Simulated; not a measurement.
# CmPt2: valence-band photoemission, part 3 of 3

Aim: the valence spectrum of CmPt2 from He I to hard X-rays, and which orbitals make each feature.

DFT, PBE, plane-wave PAW, default files, scalar-relativistic (the session's first sound run).

So far, magnetization (μB): step 2 (the base run, PBE) 13.9; step 3 (with spin–orbit coupling, PBE spin-orbit) 13.3; step 5 (with a Hubbard U, PBE+U) 14.2.

In doubt: an open 5f shell, unless half filled, can sit in one of many states, so energies may not be the lowest and differences between runs may mislead; warnings of the run leave room for a lower electronic state (step 8), so energies may not be the lowest and differences between runs may mislead.

### Step 6. With r²SCAN

This step: DFT, r2SCAN, plane-wave PAW, default files, scalar-relativistic.

The run is repeated with r²SCAN on the same cell, to see how much the levels hang on the functional.

input.yaml reads:

```yaml
crystal:
  lattice:
    - [0.0, 3.8125, 3.8125]
    - [3.8125, 0.0, 3.8125]
    - [3.8125, 3.8125, 0.0]
  atoms:
    - { symbol: Cm, position: [0.75, 0.75, 0.75], spin: 7.0 }
    - { symbol: Cm, position: [0.5, 0.5, 0.5], spin: 7.0 }
    - { symbol: Pt, position: [0.125, 0.625, 0.125] }
    - { symbol: Pt, position: [0.125, 0.125, 0.625] }
    - { symbol: Pt, position: [0.625, 0.125, 0.125] }
    - { symbol: Pt, position: [0.125, 0.125, 0.125] }
magnetization:
  spin_polarized: true
kpoints:
  mp_grid: { grid: [8, 8, 8] }
  band_path:
    path:
      - [[0.0, 0.0, 0.0], [0.5, 0.0, 0.5], [0.625, 0.25, 0.625]]
      - [[0.375, 0.375, 0.75], [0.0, 0.0, 0.0], [0.5, 0.5, 0.5], [0.5, 0.25, 0.75], [0.5, 0.0, 0.5]]
    npoints: 15
scf:
  occupations: { method: fermi_dirac, width: 0.05 }
  n_extra_bands: 16
hamiltonian:
  xc: r2scan
  pseudopotentials: { kind: paw }
output:
  forces: true
  stress: true
  dos:
    projected: true
    de: 0.05
    e_range: [-28, 12]
    nscf_kmesh: { grid: [14, 14, 14] }
  fatbands: true
```

The run is started by

```sh
$ dft run input.yaml --threads 4 --pin off --max-ram 12288MiB --backend cpu --events-out ev --progress --plain --runs-dir out
```

It took 37 s on 4 threads of Intel Xeon Platinum 8559C (Emerald Rapids), shared host; peak memory 1.4 GiB.

This step gave:

```
free energy                                    : -82552.5876 eV
energy at zero smearing                        : -82552.5788 eV
smearing term TS                               : 0.01767 eV
Fermi energy                                   : 21.49 eV
magnetization                                  : 14.10 μB
absolute magnetization                         : 14.29 μB
site moments                                   : 6.861, 6.861, -0.01521, -0.01521, -0.01521, -0.01521 μB
pressure                                       : 5.897 GPa
share of occupied states in no projected shell : 0.0082 of the occupied states in the window
DOS at the Fermi level                         : 2.106 states/eV/cell
```

Electronic bands along the path, in eV, zero at the Fermi level; # counts the bands kept:

```
          point  up #35  up #36  up #37  up #38  down #21  down #22  down #23  down #24
              Γ   -0.31   -0.31   -0.31    0.51      0.16      0.27      0.27      0.27
0.47 of the way   -1.14   -1.10   -1.05   -0.17     -1.21     -1.21     -0.59      0.34
              X   -1.88   -1.88   -0.36   -0.36     -1.93     -1.93      0.04      0.04
0.47 of the way   -1.86   -1.66   -0.37   -0.21     -1.90     -1.70     -0.05      0.15
              U   -1.69   -1.31   -0.49    0.25     -1.80     -1.36     -0.32      0.46
      jump to K   -1.69   -1.31   -0.49    0.25     -1.80     -1.36     -0.32      0.46
0.53 of the way   -1.13   -1.06   -0.46    0.44     -1.09     -0.77     -0.42      0.40
              Γ   -0.31   -0.31   -0.31    0.51      0.16      0.27      0.27      0.27
0.47 of the way   -1.46   -0.32    0.07    0.07     -1.34     -0.15      0.18      0.18
              L   -1.67    0.47    0.47    0.51     -1.75     -0.11      0.43      0.43
0.47 of the way   -1.65   -0.60   -0.20    0.69     -1.74     -0.66     -0.31      0.52
              W   -1.30   -1.30   -0.20   -0.20     -1.44     -1.44     -0.05     -0.05
0.53 of the way   -1.63   -1.63   -0.25   -0.25     -1.69     -1.69      0.04      0.04
              X   -1.88   -1.88   -0.36   -0.36     -1.93     -1.93      0.04      0.04
```

Of the projections kept (Cm s, Cm d, Cm f, Pt s, Pt d, not projected), the largest for each band there; the rest of the weight can lie on other orbitals:

```
point     up #35     up #36     up #37     up #38            down #21   down #22   down #23   down #24
    Γ  Cm d 0.83  Cm d 0.83  Cm d 0.83  Pt d 1.00  not projected 0.56  Cm d 0.73  Cm d 0.73  Cm d 0.73
    X  Pt d 0.93  Pt d 0.93  Cm d 0.38  Cm d 0.38           Pt d 0.98  Pt d 0.98  Cm d 0.36  Cm d 0.36
    U  Pt d 0.96  Pt d 0.96  Pt d 0.68  Cm d 0.33           Pt d 0.98  Pt d 0.95  Pt d 0.59  Cm s 0.28
    K  Pt d 0.96  Pt d 0.96  Pt d 0.68  Cm d 0.33           Pt d 0.98  Pt d 0.95  Pt d 0.59  Cm s 0.28
    Γ  Cm d 0.83  Cm d 0.83  Cm d 0.83  Pt d 1.00  not projected 0.56  Cm d 0.73  Cm d 0.73  Cm d 0.73
    L  Pt d 0.96  Cm d 0.81  Cm d 0.81  Pt d 1.00           Pt d 0.99  Cm s 0.36  Cm f 0.44  Cm f 0.44
```

The DOS has structure finer than the step of the table below, so its rows give means over 2 eV, whole bins alone (the curve runs from -24.9 to 4.17 eV). Peaks (eV: height): total -3.5: 28.7, 1.4: 21.3, 1.6: 22.3, 1.9: 26.2; Pt 5d -5.1: 9.04, -4.8: 9.79, -2.4: 10.6, -1.7: 7.36; Cm 5f -3.5: 21.4, 1.4: 15.5, 1.6: 17.5, 1.9: 20.5; Cm 6d 0.5: 1.51, 1.4: 3.56, 1.9: 3.00, 3.0: 3.57; Pt 6s -7.9: 0.704, -6.3: 1.03, -5.5: 0.634, 3.0: 0.536.

* holds the states left over by the projection beside any projected weight of its own, shared among the starred shells. DOS against E, zero at the Fermi level; means over each step; 7 of 9 lines; values in states/eV/cell:

```
E (eV)   total    Pt 5d    Cm 5f   Cm 6d    Pt 6s    Cm 7s   Pt 6p*
   -22    1.49  0.00839   5.6e-4  0.0164  0.00458  0.00630   3.5e-4
   -20    3.00   0.0314  0.00139  0.0466   0.0362   0.0169  0.00107
   -18       0        0        0       0        0        0        0
   -16       0        0        0       0        0        0        0
   -14       0        0        0       0        0        0        0
   -12       0        0        0       0        0        0        0
   -10  0.0638   0.0107   1.1e-4  3.7e-4   0.0382   0.0136   2.0e-4
    -8   0.925    0.310  0.00114  0.0693    0.461   0.0560  0.00834
    -6    5.93     4.35    0.164   0.532    0.552    0.264   0.0283
    -4    14.6     6.67     6.47   0.764    0.373    0.131   0.0791
    -2    6.70     5.42    0.435   0.467    0.210   0.0364   0.0761
     0    3.16     1.34    0.299   0.855    0.101    0.328    0.150
     2    10.5     1.19     6.33    2.36    0.278   0.0604    0.182
```

Maxima picked by a test of local sharpness, so broad peaks and shoulders can be missing; peaks within 0.45 eV of a curve's cut are left out. Valence peaks, by row:

```
photon energy (eV)  binding energy (eV)  height (% of the maximum within 13 eV)  main shell  its share (%)
              21.2                 4.85                                   96.24       Pt 5d          92.26
              21.2                 3.65                                      95       Pt 5d          83.15
              21.2                  2.3                                     100       Pt 5d          93.75
              21.2                  0.6                                    36.4       Pt 5d          78.69
               150                22.95                                   4.433       Cm 6p          98.67
               150                  3.6                                     100       Cm 5f          94.62
               150                  0.5                                   4.257       Cm 5f          50.52
              1487                22.95                                   4.397       Cm 6p          97.13
              1487                  3.6                                     100       Cm 5f          79.89
              1487                  0.6                                   9.509       Pt 5d          73.78
              5415                22.95                                   17.94       Cm 6p           98.6
              5415                20.05                                    17.9       Cm 6p           98.1
              5415                  3.6                                     100       Cm 5f          62.16
              5415                  2.4                                   50.18       Pt 5d          82.97
              5415                  0.6                                   16.43       Pt 5d          78.48
```

Spectra as before, but with a recipe of its own (widths, and in some runs the light), which changes peak heights and what is resolved: Gaussian 0.6 eV, Lorentzian 0.1 eV plus 0.05 times the binding energy, unpolarised light, analyser at 45°, Fermi edge at 77 K; some photon energies differ too.

The two runs compared:

```
                               quantity  this run  base run  difference
DOS at the Fermi level (states/eV/cell)    2.1061    2.3837      -0.278
```

### Step 7. Other settings

This step: DFT, PBE, plane-wave PAW, default files, scalar-relativistic; changed: crystal.symmetry = {"detect": false}.

Other settings are tried.

input.yaml: that of step 6 with these lines changed.

```diff
@@ -12,2 +12,3 @@
     - { symbol: Pt, position: [0.125, 0.125, 0.125] }
+  symmetry: { detect: false }
 magnetization:
@@ -16,7 +17,2 @@
   mp_grid: { grid: [8, 8, 8] }
-  band_path:
-    path:
-      - [[0.0, 0.0, 0.0], [0.5, 0.0, 0.5], [0.625, 0.25, 0.625]]
-      - [[0.375, 0.375, 0.75], [0.0, 0.0, 0.0], [0.5, 0.5, 0.5], [0.5, 0.25, 0.75], [0.5, 0.0, 0.5]]
-    npoints: 15
 scf:
@@ -25,3 +21,3 @@
 hamiltonian:
-  xc: r2scan
+  xc: pbe
   pseudopotentials: { kind: paw }
@@ -35,2 +31 @@
     nscf_kmesh: { grid: [14, 14, 14] }
-  fatbands: true
```

The job ended after 3.4 min (4 threads; peak memory 7.8 GiB).

The run was cut off at the time limit after its SCF cycle had converged; no result of it is taken.

### Step 8. Other settings: scf.algorithm = "density_mixing"

This step: DFT, PBE, plane-wave PAW, default files, scalar-relativistic; changed: scf.algorithm = "density_mixing".

Some settings are changed to see whether the read-outs move.

input.yaml: that of step 7 with these lines changed.

```diff
@@ -12,3 +12,2 @@
     - { symbol: Pt, position: [0.125, 0.125, 0.125] }
-  symmetry: { detect: false }
 magnetization:
@@ -20,2 +19,3 @@
   n_extra_bands: 16
+  algorithm: density_mixing
 hamiltonian:
```

Wall time 13 s (4 threads); peak memory 1 GiB.

This step gave:

- free energy: -82486.6548 eV
- energy at zero smearing: -82486.6438 eV
- smearing term TS: 0.02203 eV
- Fermi energy: 21.52 eV
- magnetization: 13.93 μB
- absolute magnetization: 13.96 μB
- site moments: 6.705, 6.705, 0.02703, 0.02703, 0.02703, 0.02703 μB
- pressure: 8.463 GPa
- share of occupied states in no projected shell: 0.0079 of the occupied states in the window
- DOS at the Fermi level: 2.384 states/eV/cell

The free energy moves by 0.0 meV an atom against the base run, the DOS at the Fermi level from 2.38 to 2.38 states/eV.

### Step 9. Summary of results

- least gap on the mesh and the path: under 0.05 eV or none
- strongest listed peak within 13 eV of the zero, at 1486.7 eV: 2.8 eV binding, mostly Cm 5f
- strongest listed peak within 13 eV of the zero, at 21.2 eV: 2.8 eV binding, mostly Pt 5d
- Cm 5f centre of the filled part: -2.83 eV (7.2 states an atom)
- Pt 5d centre of the filled part: -3.61 eV (8.9 states an atom)
- PBE (22 s on 4 threads): no clear gap, highest Al Kα peak within 13 eV at 2.8 eV (Cm 5f)
- spin–orbit (4.7 min on 4 threads): no clear gap, highest Al Kα peak within 13 eV at 2.5 eV (Cm 5f)
- antiparallel start, ending at a net 0.0 μB (38 s on 4 threads): no clear gap, highest Al Kα peak within 13 eV at 2.8 eV (Cm 5f)
- +U (23 s on 4 threads): no clear gap, highest Al Kα peak within 13 eV at 6.5 eV (Cm 5f)
- r²SCAN (37 s on 4 threads): no clear gap, highest Al Kα peak within 13 eV at 3.6 eV (Cm 5f)
- other settings #2 (13 s on 4 threads): no clear gap, highest Al Kα peak within 13 eV at 2.8 eV (Cm 5f)

What this shows: CmPt2 is without a gap at the base level, and its valence spectrum changes with photon energy as the shells' cross sections do. At 21.2 eV the valence spectrum has its highest listed peaks within 10.8 eV at 0.5 eV (Pt 5d), 2.8 eV (Pt 5d) and 4.5 eV (Pt 5d). At 1486.7 eV the valence spectrum has its highest listed peak within 13 eV at 2.8 eV (Cm 5f). The shell named is the one with most of the intensity, cross sections included, not always the one with most states there. At 21.2 eV the area is led by Pt 5d (82 %), at 9251.7 eV by Pt 5d (43 %). These are Kohn–Sham levels; self-energy shifts and satellites are missing. Each run has its own recipe for the spectra (widths, photon energies, in some runs the light), so peak heights and places can differ between runs for that reason too. The state is magnetic, reached from one typed start. Runs of this task that aren't shown: a run on the same cell and settings as one shown. Band theory can't give the multiplets or the screened and unscreened peaks that open f shells show in photoemission, so the f part is a rough guide.

[Logs are printed without paths, hosts, clocks, repeated set-up lines and the standing remarks that a program may print on its own settings, such as how far it seeks lower states.]

[Hosts, paths, dates, database ids (printed as entryN), source tags and the programs' standing remarks are cut or masked in the printed files.]

[Maps of the electrostatic potential energy from the program leave out the sawtooth potential of an applied field or a dipole correction, so their vacuum need not be flat; work functions include it.]

[Peak lists hold at most the 14 tallest peaks of each spectrum; further lines can be left out.]
